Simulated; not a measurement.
# MgH2 (Pbcn): N_H, q = −1

Wanted: the geometry of N_H at charge −1 in MgH2 (Pbcn), and the states that it brings. We take a cell of 96 host atoms with 1 H taken out and 1 N put in.

Program: an electronic-structure code. Level of theory: plane-wave PAW DFT, LDA; relaxation and single points of a defect supercell at fixed charge in a uniform background. Results are calculated unless marked as measured.

## Step 1: Set-up

The cell holds 96 atoms: 32 Mg, 63 H and 1 N. Cell: a = 8.841 Å, b = 10.679 Å, c = 9.686 Å, α = 90.0°, β = 90.0°, γ = 90.0°. It derives from MgH2 (space group Pbcn). Nearest the centre at fractional (0.635, 0.447, 0.539): N68 at 0.00 Å, Mg62 at 1.88 Å, Mg49 at 1.92 Å, Mg87 at 1.97 Å, H81 at 2.45 Å, H65 at 2.63 Å, H84 at 2.67 Å, H96 at 2.67 Å. The cell carries charge −1.

The host's dielectric constants go in as inputs: (4.33, 4.44, 4.44) for the electrons alone, (11.73, 11.23, 11.76) with the ions, computed on the host (DFPT, LDA).

The cell's shortest repeat is 8.8 Å.

Spin is on, and the cell's moment is fixed at 1 μB.

## Step 2: Relaxation, LDA

Each atom starts 0.08 Å or so off its site in a random direction. Forces are taken at one point at (¼, ¼, ¼). The cell holds 1 electron more than the neutral one, with a uniform background that keeps it neutral on the whole. The electron count is odd, so at least one spin is unpaired; this run locks the moment at 1 μB.

qm1_M1.relax/input.yaml

```yaml
crystal:
  lattice:
    - [4.42042251, 0.0, 0.0]
    - [0.0, 5.33945801, 0.0]
    - [0.0, 0.0, 4.84296315]
  atoms:
    - { symbol: Mg, position: [0.5, 0.83082507, 0.75] }
    - { symbol: Mg, position: [0.0, 0.66917493, 0.25] }
    - { symbol: Mg, position: [0.5, 0.16917493, 0.25] }
    - { symbol: Mg, position: [0.0, 0.33082507, 0.75] }
    - { symbol: H, position: [0.73034228, 0.89426381, 0.42105885] }
    - { symbol: H, position: [0.23034228, 0.60573619, 0.57894115] }
    - { symbol: H, position: [0.76965772, 0.60573619, 0.92105885] }
    - { symbol: H, position: [0.26965772, 0.89426381, 0.07894115] }
    - { symbol: H, position: [0.73034228, 0.10573619, 0.92105885] }
    - { symbol: H, position: [0.23034228, 0.39426381, 0.07894115] }
    - { symbol: H, position: [0.76965772, 0.39426381, 0.42105885] }
    - { symbol: H, position: [0.26965772, 0.10573619, 0.57894115] }
  supercell: [2, 2, 2]
  defects: [{ substitution: { at: 67, symbol: "N" } }]
total_charge: -1
basis:
  ecutwfc: 420
  xc_grid: 2
hamiltonian:
  xc: lda
kpoints:
  mp_grid: { grid: [1, 1, 1], shift: [0.25, 0.25, 0.25] }
magnetization:
  spin_polarized: true
  initial_magnetization: 1
  spin_locking: { lock_magnetization: hard }
scf:
  occupations: { method: fixed }
  max_iter: 100
output:
  forces: true
  charged_corrections:
    epsilon: [4.33, 4.44, 4.44]
    static_epsilon: [11.73, 11.23, 11.76]
relax:
  f_tol: 0.01
  max_steps: 80
  random_displacement: { amplitude: 0.08, seed: 3377 }
checkpoint:
  write: "../qm1_M1.relax.run"
  compress: false
  write_wavefunctions: true
  write_every: 100000
```

Started as:

```sh
> dft run input.yaml --threads 4 --pin off --max-ram 6594MiB --backend cpu --events-out ev --progress --plain --runs-dir out
```

Numbers of over 12 decimals in the logs are rounded to 6 here.

Output:

```text
[... repeated set-up lines and file paths are left out, and long positions are rounded to six places ...]
Engine: dft, aarch64-unknown-linux-gnu
Pseudopotentials: kind: paw
Pseudopotential: Mg, paw, valence charge 10, recommended cutoff 420 eV (normal), Mg.paw
Pseudopotential: H, paw, valence charge 1, recommended cutoff 420 eV (normal), H.paw
Pseudopotential: N, paw, valence charge 5, recommended cutoff 420 eV (normal), N.paw
Functional definition: SPW92
  exchange = slater_x
  correlation = pw_c
Crystal: 96 atoms, lattice volume = 914.455 Å³
Basis set: ecut = 420 eV, 17855 PW (Γ), exchange–correlation on 120×144×144 points (8 copies of the dense FFT grid, shifted against one another)
Bands: 291, of which v1, the nominal top of the filled ones, is band 195 counted from 1 (194 counted from 0)
Symmetry: 1 space group operations
k-points: 1
Non-local potential: Mg, projectors of the file, l = 0: 3, l = 1: 2, l = 2: 1
Non-local potential: H, projectors of the file, l = 0: 2, l = 1: 1
Non-local potential: N, projectors of the file, l = 0: 2, l = 1: 2, l = 2: 1
PAW form: soft (Blöchl's): semilocal exchange-correlation on the pseudo side does not see the compensation charge
PAW frozen core: Mg, regenerated for the run's functional, and the local potential with it (the file was generated under x = pbe(κ = 0.804, μ = 0.219515), c = pbe(β = 0.066725))
PAW frozen core: N, regenerated for the run's functional, and the local potential with it (the file was generated under x = pbe(κ = 0.804, μ = 0.219515), c = pbe(β = 0.066725))
PAW one-centre angular grid: Mg, 110 points (default); XC on 64 Gauss nodes
PAW one-centre angular grid: H, 110 points (default); XC on 64 Gauss nodes
PAW one-centre angular grid: N, 110 points (default); XC on 64 Gauss nodes
Initial density: superposition of atomic densities (chi_scale 0.1, normalization cell, long waves kept (reshape's long-wave potential 0.44 eV rms))
Starting moments: Σ|m| = 1 μB on 96 of 96 sites
Initial wavefunctions: pseudopotential atomic-orbital guess
Functional: x = slater, c = lda
SCF iter   1: F=—  HF=-62243.410930 eV  |F-HF|=—  |Δ(HF+E_count)|=         —  Δρ=4.32e-2 (↑4.12e-2 ↓4.32e-2)  dr2=5.65e1  dr2_m=3.51e-1  M=1.000 μB ∫|m|=1.026 μB  β_m=0.30  ethr=3.10e-3  ⟨swp⟩=5.0  Hψ=1619  notcnv=0  defer=180
preconditioner: auto → Resta (q_TF=auto, 2.366 Å⁻¹)  ε∞=2.5  [insulator: Δε(μ)=0.557 eV  Ē_g=11.478 eV  n_scr=208 (ndim 8)  ℏωp=14.2 eV  f_vac=0.000  ε∞_Penn≈2.5]
spin=Collinear: Resta preconditioning applied to the charge; magnetization (m = ρ↑ − ρ↓) channel mixes plain (no charge-response kernel on spin).
SCF iter   2: F=—  HF=-62231.245866 eV  |F-HF|=—  |Δ(HF+E_count)|=    1.22e1  Δρ=2.86e-2 (↑2.77e-2 ↓2.86e-2)  dr2=2.55e1  dr2_m=2.80e-1  M=1.000 μB ∫|m|=1.032 μB  β_m=0.60  ethr=3.10e-3  ⟨swp⟩=2.5  Hψ=746  notcnv=0  defer=178
SCF iter   3: F=—  HF=-62221.788762 eV  |F-HF|=—  |Δ(HF+E_count)|=    9.46e0  Δρ=8.17e-3 (↑8.17e-3 ↓7.99e-3)  dr2=3.05e0  dr2_m=5.55e-3  M=1.000 μB ∫|m|=1.061 μB  β_m=0.51  ethr=3.10e-3  ⟨swp⟩=2.5  Hψ=744  notcnv=0  defer=181
SCF iter   4: F=—  HF=-62221.209611 eV  |F-HF|=—  |Δ(HF+E_count)|=   5.79e-1  Δρ=2.20e-3 (↑2.20e-3 ↓2.11e-3)  dr2=7.45e-2  dr2_m=2.43e-3  M=1.000 μB ∫|m|=1.058 μB  β_m=0.63  ethr=7.85e-4  ⟨swp⟩=3.5  Hψ=644  notcnv=0  defer=189
SCF iter   5: F=—  HF=-62221.223177 eV  |F-HF|=—  |Δ(HF+E_count)|=   1.36e-2  Δρ=6.82e-4 (↑6.82e-4 ↓5.82e-4)  dr2=6.78e-3  dr2_m=4.34e-4  M=1.000 μB ∫|m|=1.064 μB  β_m=0.72  ethr=1.91e-5  ⟨swp⟩=2.5  Hψ=736  notcnv=0  defer=189
SCF iter   6: F=—  HF=-62221.224856 eV  |F-HF|=—  |Δ(HF+E_count)|=   1.68e-3  Δρ=8.00e-5 (↑7.88e-5 ↓8.00e-5)  dr2=8.20e-5  dr2_m=2.14e-5  M=1.000 μB ∫|m|=1.067 μB  β_m=0.77  ethr=1.74e-6  ⟨swp⟩=2.5  Hψ=737  notcnv=0  defer=189
SCF iter   7: F=—  HF=-62221.225270 eV  |F-HF|=—  |Δ(HF+E_count)|=   4.15e-4  Δρ=2.30e-5 (↑2.30e-5 ↓2.20e-5)  dr2=6.16e-6  dr2_m=2.16e-6  M=1.000 μB ∫|m|=1.068 μB  β_m=0.89  ethr=2.11e-8  ⟨swp⟩=2.5  Hψ=733  notcnv=0  defer=189
SCF iter   8: F=—  HF=-62221.225274 eV  |F-HF|=—  |Δ(HF+E_count)|=   3.80e-6  Δρ=3.78e-6 (↑3.78e-6 ↓2.64e-6)  dr2=1.95e-7  dr2_m=4.62e-8  M=1.000 μB ∫|m|=1.068 μB  β_m=0.93  ethr=6.43e-10  ⟨swp⟩=4.5  Hψ=1493  notcnv=0
SCF iter   9: F=-62221.225274 eV  HF=-62221.225274 eV  |F-HF|=7.09e-9  |Δ(HF+E_count)|=   4.27e-8  Δρ=7.92e-7 (↑5.82e-7 ↓7.92e-7)  dr2=1.11e-8  dr2_m=1.22e-9  M=1.000 μB ∫|m|=1.068 μB  ethr=5.01e-11  ⟨swp⟩=3.0  Hψ=1046  notcnv=0
SCF 1 converged in 9 iterations: F = -62221.225274 eV  dr2 = 1.11e-8
  greatest PAW one-centre occupation: 1.000 electrons in one spin orbital (limit 2), on the Mg atom at site 61 (counted from 0), in its partial waves of l = 1
relax step   1: F+E_penalty+E_count = -62221.22527404 eV  Δ(F+E_penalty+E_count) = +0.000e0 eV  max|allowed force component| = 1.075e0 eV/Å  Δτ_max = 0.0000 Å  (9 SCF iters, dr2 threshold 2.50e-6 eV, accepted)
[... the SCF cycles and remarks between the steps are left out from here to the last step ...]
relax step   2: F+E_penalty+E_count = -62222.59393777 eV  Δ(F+E_penalty+E_count) = -1.369e0 eV  max|allowed force component| = 4.077e-1 eV/Å  Δτ_max = 0.1948 Å  (6 SCF iters, dr2 threshold 7.22e-5 eV, accepted)
relax step   3: F+E_penalty+E_count = -62222.79301057 eV  Δ(F+E_penalty+E_count) = -1.991e-1 eV  max|allowed force component| = 3.017e-1 eV/Å  Δτ_max = 0.0835 Å  (6 SCF iters, dr2 threshold 1.04e-5 eV, accepted)
relax step   4: F+E_penalty+E_count = -62222.88157381 eV  Δ(F+E_penalty+E_count) = -8.856e-2 eV  max|allowed force component| = 2.467e-1 eV/Å  Δτ_max = 0.2000 Å  (7 SCF iters, dr2 threshold 1.31e-5 eV, accepted)
relax step   5: F+E_penalty+E_count = -62222.97433327 eV  Δ(F+E_penalty+E_count) = -9.276e-2 eV  max|allowed force component| = 2.251e-1 eV/Å  Δτ_max = 0.1975 Å  (7 SCF iters, dr2 threshold 3.33e-5 eV, accepted)
relax step   6: F+E_penalty+E_count = -62222.99347067 eV  Δ(F+E_penalty+E_count) = -1.914e-2 eV  max|allowed force component| = 7.225e-1 eV/Å  Δτ_max = 0.1953 Å  (7 SCF iters, dr2 threshold 3.39e-5 eV, accepted)
relax step   7: F+E_penalty+E_count = -62223.06182838 eV  Δ(F+E_penalty+E_count) = -6.836e-2 eV  max|allowed force component| = 2.045e-1 eV/Å  Δτ_max = 0.1248 Å  (5 SCF iters, dr2 threshold 1.00e-4 eV, accepted)
relax step   8: F+E_penalty+E_count = -62223.10426086 eV  Δ(F+E_penalty+E_count) = -4.243e-2 eV  max|allowed force component| = 2.564e-1 eV/Å  Δτ_max = 0.1969 Å  (6 SCF iters, dr2 threshold 3.35e-6 eV, accepted)
relax step   9: F+E_penalty+E_count = -62223.21900106 eV  Δ(F+E_penalty+E_count) = -1.147e-1 eV  max|allowed force component| = 8.049e-1 eV/Å  Δτ_max = 0.1978 Å  (7 SCF iters, dr2 threshold 5.27e-6 eV, accepted)
relax step  10: F+E_penalty+E_count = -62223.56008503 eV  Δ(F+E_penalty+E_count) = -3.411e-1 eV  max|allowed force component| = 1.751e0 eV/Å  Δτ_max = 0.1964 Å  (6 SCF iters, dr2 threshold 1.00e-4 eV, accepted)
relax step  11: F+E_penalty+E_count = -62223.59910812 eV  Δ(F+E_penalty+E_count) = -3.902e-2 eV  max|allowed force component| = 4.980e0 eV/Å  Δτ_max = 0.1950 Å  (6 SCF iters, dr2 threshold 1.00e-4 eV, accepted)
relax step  12: F+E_penalty+E_count = -62223.92265873 eV  Δ(F+E_penalty+E_count) = -3.236e-1 eV  max|allowed force component| = 9.458e-1 eV/Å  Δτ_max = 0.1945 Å  (6 SCF iters, dr2 threshold 1.00e-4 eV, accepted)
relax step  13: F+E_penalty+E_count = -62223.98806172 eV  Δ(F+E_penalty+E_count) = -6.540e-2 eV  max|allowed force component| = 2.612e-1 eV/Å  Δτ_max = 0.2000 Å  (5 SCF iters, dr2 threshold 5.59e-5 eV, accepted)
relax step  14: F+E_penalty+E_count = -62223.99701196 eV  Δ(F+E_penalty+E_count) = -8.950e-3 eV  max|allowed force component| = 8.016e-2 eV/Å  Δτ_max = 0.0530 Å  (6 SCF iters, dr2 threshold 4.26e-6 eV, accepted)
relax step  15: F+E_penalty+E_count = -62224.00374852 eV  Δ(F+E_penalty+E_count) = -6.737e-3 eV  max|allowed force component| = 3.401e-2 eV/Å  Δτ_max = 0.0291 Å  (6 SCF iters, dr2 threshold 4.90e-7 eV, accepted)
relax step  16: F+E_penalty+E_count = -62224.00429398 eV  Δ(F+E_penalty+E_count) = -5.455e-4 eV  max|allowed force component| = 3.563e-2 eV/Å  Δτ_max = 0.0617 Å  (7 SCF iters, dr2 threshold 1.09e-7 eV, accepted)
relax step  17: F+E_penalty+E_count = -62224.00484627 eV  Δ(F+E_penalty+E_count) = -5.523e-4 eV  max|allowed force component| = 1.597e-2 eV/Å  Δτ_max = 0.0140 Å  (5 SCF iters, dr2 threshold 2.29e-7 eV, accepted)
relax step  18: F+E_penalty+E_count = -62224.00490912 eV  Δ(F+E_penalty+E_count) = -6.285e-5 eV  max|allowed force component| = 1.015e-2 eV/Å  Δτ_max = 0.0050 Å  (5 SCF iters, accepted)
SCF iter   1: F=—  HF=-62224.004628 eV  |F-HF|=—  |Δ(HF+E_count)|=         —  Δρ=5.11e-5 (↑5.11e-5 ↓5.03e-5)  dr2=1.21e-4  dr2_m=1.10e-7  M=1.000 μB ∫|m|=1.022 μB  β_m=0.30  ethr=2.38e-7  ⟨swp⟩=4.5  Hψ=858  notcnv=0  defer=189
SCF iter   2: F=—  HF=-62224.004614 eV  |F-HF|=—  |Δ(HF+E_count)|=   1.34e-5  Δρ=3.55e-5 (↑3.55e-5 ↓3.49e-5)  dr2=5.09e-5  dr2_m=5.97e-8  M=1.000 μB ∫|m|=1.022 μB  β_m=0.59  ethr=3.11e-8  ⟨swp⟩=1.0  Hψ=598  notcnv=0  defer=185
SCF iter   3: F=—  HF=-62224.004970 eV  |F-HF|=—  |Δ(HF+E_count)|=   3.56e-4  Δρ=4.89e-6 (↑4.76e-6 ↓4.89e-6)  dr2=8.47e-7  dr2_m=4.27e-9  M=1.000 μB ∫|m|=1.022 μB  β_m=0.69  ethr=1.31e-8  ⟨swp⟩=3.0  Hψ=617  notcnv=0  defer=185
SCF iter   4: F=—  HF=-62224.004970 eV  |F-HF|=—  |Δ(HF+E_count)|=   4.19e-8  Δρ=2.92e-6 (↑2.92e-6 ↓2.81e-6)  dr2=3.36e-7  dr2_m=2.98e-10  M=1.000 μB ∫|m|=1.022 μB  β_m=0.60  ethr=2.57e-11  ⟨swp⟩=5.0  Hψ=1494  notcnv=0
SCF iter   5: F=-62224.004970 eV  HF=-62224.004970 eV  |F-HF|=2.01e-9  |Δ(HF+E_count)|=   6.79e-8  Δρ=5.40e-7 (↑5.26e-7 ↓5.40e-7)  dr2=8.82e-9  dr2_m=1.95e-11  M=1.000 μB ∫|m|=1.022 μB  ethr=2.57e-11  ⟨swp⟩=2.0  Hψ=1473  notcnv=0
SCF 19 converged in 5 iterations: F = -62224.004970 eV  dr2 = 8.82e-9
relax step  19: F+E_penalty+E_count = -62224.00496987 eV  Δ(F+E_penalty+E_count) = -6.075e-5 eV  max|allowed force component| = 1.706e-3 eV/Å  Δτ_max = 0.0022 Å  (5 SCF iters, accepted)
NSCF: frozen V_eff on 1 k-points
the band table was solved once a step of the walk had ended and its energy, with any forces and stress, was formed, with the checks that follow a solve (2662 applications of the Hamiltonian). They found nothing against the state; [...]
SCF converged after 5 iterations
Magnetization: 1.0000 μB (195.0000 up, 194.0000 down)
Absolute magnetization: 1.0222 μB (∫|ρ↑−ρ↓|, with the PAW one-centre terms)
Spin contamination: 0.0011 ħ² per cell (⟨S²⟩ above its minimum at these occupations)
Per-site moments (μB) at R_I (Å): [(0.011466, 0.767031), (0.000106547, 0.767724), (0.000235036, 0.771644), [... 93 left out ...]
Free energy (F): -62224.004970 eV
Harris-Foulkes:  -62224.004970 eV  (|F-HF|=2.01e-9)
Internal energy: -62224.004970 eV  (E = F + TS)
E sigma→0 (E₀):  -62224.004970 eV
Fermi energy:    4.995573 (↑ 4.995573, ↓ 2.917934) eV
--- Per-component energies (eV) ---
  E_band       = -11812.867062
  E_kinetic    = 3457.407320
  E_local      = -54460.629845  (includes V_loc(G=0)·N_el)
  E_nonlocal   = 3207.358592
  E_hartree    = 19486.997439
  E_xc         = -1564.168344
  E_vxc        = -2035.755069  (∫ρ·V_xc dr)
  E_paw        = -8817.991584  (= ΣΔE_a)
  E_vpaw       = -955.167779  (= ΣTr[D̂ρ^β])
  E_aug_tail   = -0.076359  (compensation charges beyond the density's cutoff)
  E_ewald      = -23537.797572
  E_core_change = 4.895383  (= ΣΔE_core)
  E_smearing   = -0.000000  (= −TS)
  E_closure    = -0.000000  (closes the sum)
  E_deformation_potential = -10.783581  (in the stress; not in F)
  Σ components = -62224.004970   (vs F -62224.004970, Δ=0.00e0)
--- Forces (eV/Å), atoms counted from 1 ---
  atom   1  Mg    -0.00066540    -0.00154092    -0.00063231
  atom   2  Mg     0.00019073    -0.00070146     0.00006725
  [... 46 atoms left out ...]
  atom  49  Mg     0.00009299    -0.00140992     0.00012964
  [... 12 atoms left out ...]
  atom  62  Mg     0.00021467    -0.00107941     0.00041746
  [... 2 atoms left out ...]
  atom  65  H     -0.00015475     0.00048066    -0.00053687
  [... 2 atoms left out ...]
  atom  68  N      0.00112517     0.00141509     0.00002161
  [... 1 atom left out ...]
  atom  70  H     -0.00032605     0.00016005    -0.00034415
  [... 10 atoms left out ...]
  atom  81  H     -0.00086033    -0.00001232     0.00025442
  [... 2 atoms left out ...]
  atom  84  H      0.00038131     0.00034220    -0.00040955
  [... 2 atoms left out ...]
  atom  87  Mg     0.00087314    -0.00079456     0.00030948
  [... 6 atoms left out ...]
  atom  94  H      0.00033630    -0.00041814    -0.00039499
  [... 1 atom left out ...]
  atom  96  H     -0.00015383     0.00030374    -0.00044398
  max |Σ_I F_I| component: 7.28e-6 eV/Å
--- Charged-cell corrections in eV (Makov–Payne, q = -1.000 e, ε = [11.730, 11.230, 11.760]) ---
  F (periodic)     = -62224.004970  (uncorrected; the corrections below are reported, never added to it)
  E_corr1          = +0.179797  (monopole, q²α_M/2ε̄L, of the cell on which ε is isotropic)
  F Makov-Payne    = -62223.825173  (F + E_corr1; no measured alignment; for a localised charge, not one spread in a band: unchecked)
  no potential alignment in this run, which stands beside a crystal: run the host's input off dft write-host-input, and read the two finished runs by dft place-levels (neither reads a slab, a wire or a sheet, whose cell leaves a vacuum)
--- Band table (eV) ---
  k-point 0 ↑: bands = ["-70.6478", "-70.6388", "-70.6234", "-70.6190", [... 283 left out ...] "13.5251", "13.6002", "13.6874", "13.7253"]
  k-point 0 ↓: bands = ["-70.6475", "-70.6379", "-70.6230", "-70.6187", [... 283 left out ...] "13.5592", "13.6200", "13.7164", "13.7529"]
--- Relaxed structure (19 steps of the walk, 19 accepted, 0 SCFs on fresh bases) ---
  F+E_penalty+E_count = -62224.00496987 eV   max|allowed force component| = 1.706e-3 eV/Å
  atoms:
    - { symbol: Mg, position: [0.242276, 0.409676, 0.374108] }
    - { symbol: Mg, position: [-0.004216, 0.334617, 0.123611] }
    [... 46 atoms left out ...]
    - { symbol: Mg, position: [0.735580, 0.422701, 0.371813] }
    [... 12 atoms left out ...]
    - { symbol: Mg, position: [0.502878, 0.337018, 0.625087] }
    [... 2 atoms left out ...]
    - { symbol: H, position: [0.856793, 0.448513, 0.705516] }
    [... 2 atoms left out ...]
    - { symbol: N, position: [0.588604, 0.482500, 0.516005] }
    [... 1 atom left out ...]
    - { symbol: H, position: [0.613138, 0.199182, 0.538475] }
    [... 10 atoms left out ...]
    - { symbol: H, position: [0.866580, 0.555867, 0.459865] }
    [... 2 atoms left out ...]
    - { symbol: H, position: [0.633087, 0.555112, 0.261056] }
    [... 2 atoms left out ...]
    - { symbol: Mg, position: [0.734449, 0.589277, 0.622644] }
    [... 6 atoms left out ...]
    - { symbol: H, position: [0.642084, 0.732490, 0.537763] }
    [... 1 atom left out ...]
    - { symbol: H, position: [0.640629, 0.561152, 0.799909] }
```

Run time: 5.2 min. Hardware: 4 threads of Arm Neoverse V2, shared host; peak memory 2.8 GiB; 20 min of CPU time.

Relaxation path:

```tsv
step	energy less that of the first step (eV)	largest force component (eV/Å)
1	0.0000	1.0751
2	-1.3687	0.4077
3	-1.5677	0.3017
4	-1.6563	0.2467
5	-1.7491	0.2251
6	-1.7682	0.7225
7	-1.8366	0.2045
8	-1.8790	0.2564
9	-1.9937	0.8049
10	-2.3348	1.7510
11	-2.3738	4.9804
12	-2.6974	0.9458
13	-2.7628	0.2612
14	-2.7717	0.0802
15	-2.7785	0.0340
16	-2.7790	0.0356
17	-2.7796	0.0160
18	-2.7796	0.0101
19	-2.7797	0.0017
```

The atoms that moved most (Å, from the sites as typed, ahead of the random displacement, the mean shift of all atoms taken out):

```tsv
atom	dx	dy	dz	length
H33	0.954	-0.662	0.337	1.209
N68	-0.404	0.378	-0.226	0.597
H94	0.243	0.378	-0.016	0.449
Mg76	0.240	-0.140	0.133	0.308
H84	-0.011	0.024	-0.274	0.276
H7	-0.129	-0.109	0.025	0.170
Mg49	-0.123	0.078	-0.030	0.148
H96	0.056	0.088	0.102	0.146
```

The largest force component ends at 0.0017 eV/Å, within the tolerance of 0.01 eV/Å. The energy fell by 2.78 eV, counted from the randomly displaced start.

Neighbours of N68 at the end:

```tsv
atom	distance (Å)
H33	1.050
Mg87	2.007
Mg49	2.012
Mg62	2.026
Mg76	2.261
H84	2.618
H81	2.636
H94	2.719
```

Among the atoms that came to bonding distance: H33–N68 1.05 Å (from 2.75).

[end of part 1 of 2]

[Logs are printed without paths, hosts, clocks, repeated set-up lines and the standing remarks that a program may print on its own settings, such as how far it seeks lower states.]

[Hosts, paths, dates, database ids (printed as entryN), source tags and the programs' standing remarks are cut or masked in the printed files.]

[A defect's name tells the site on which it was built; relaxed atoms can leave that site.]

[For some hosts the program warned that the k-mesh of the response run may be too coarse for force constants and the static dielectric constant; such warnings are not shown here.]
